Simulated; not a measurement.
## HfC (Fm-3m): stress along the axis against strain, fitted and tested on a withheld row

The database entry behind the starting cell differs from later determinations by our own check (about 0.2 % long), so it need not match the best structure at ambient conditions.

System: HfC (Fm-3m), 1 C and 1 Hf in the cell. From the study “HfC (Fm-3m): modes against uniaxial strain along [110]”.

Method: DFT PBEsol, scalar-relativistic, plane waves, PAW; PAW set soft_1. Settings shared by all rows: cutoff 420 eV, 16×16×16 k-mesh. Spin-orbit coupling is left out, which can matter for the heavy elements here. The PAW files were made for PBE; the program adapts parts of them to the functional of the run, but their partial waves stay those of PBE, an approximation that was not tested in this session. Only the zone centre was solved, so an instability at another wavevector cannot show here.

Stress is positive in compression; energies are extrapolated to zero smearing, and E0 is that at rest; the edges not held and the atoms are relaxed in each cell; all runs use 16×16×16 k points and Methfessel-Paxton smearing of 0.2 eV.

Computed values, one withheld:

```csv
strain (%),stress along the axis (GPa)
-4,18.88
-3,13.87
-2,?
-1,4.43
0,0.00
1,-4.28
2,-8.46
3,-12.52
4,-16.40
```

What stress along the axis should the row at strain = -2 % hold? Fit a suitable law to the other rows.

**Law.** Hooke's law makes the stress proportional to the strain at first, and higher-order elasticity bends the line, so a cubic is fitted; stress is positive in compression. In symbols, σ = c0 + c1 x + c2 x² + c3 x³, x in %, with stress along the axis in GPa.

**Fit.** Least squares on 8 rows gives c0 = -0.0062415, c1 = -4.3715, c2 = 0.077371 and c3 = -0.0024921.

```csv
strain (%),computed,fit,computed − fit
-4,18.88,18.877,0.003
-3,13.87,13.872,-0.002
-1,4.43,4.445,-0.015
0,0.00,-0.006,0.006
1,-4.28,-4.303,0.023
2,-8.46,-8.460,0.000
3,-12.52,-12.492,-0.028
4,-16.40,-16.414,0.014
```

The slope at zero strain gives a Young’s modulus of −100 c1 = 437 GPa along [110].

**Prediction.** At strain = -2 % the law predicts 9.066 GPa. The computed value is 9.05 GPa, 0.016 below the prediction (0.2 % of it). The row lies between fitted rows, so this is an interpolation. The miss is about equal to the rms residual of the fit, 0.015.

Wall times in the study that this comes from, which may hold more runs than are used here (PBEsol, HfC, 2 atoms, k-mesh 16×16×16, cutoff 420 eV), all on 4 threads of Arm Neoverse V1, shared host:

| run | runs | wall time |
| --- | --- | --- |
| cell relaxation | 10 | 5.5 to 37 s each |
| DFPT phonons | 9 | 16 to 75 s each |

[Logs are printed without paths, hosts, clocks, repeated set-up lines and the standing remarks that a program may print on its own settings, such as how far it seeks lower states.]

[Hosts, paths, dates, database ids (printed as entryN), source tags and the programs' standing remarks are cut or masked in the printed files.]
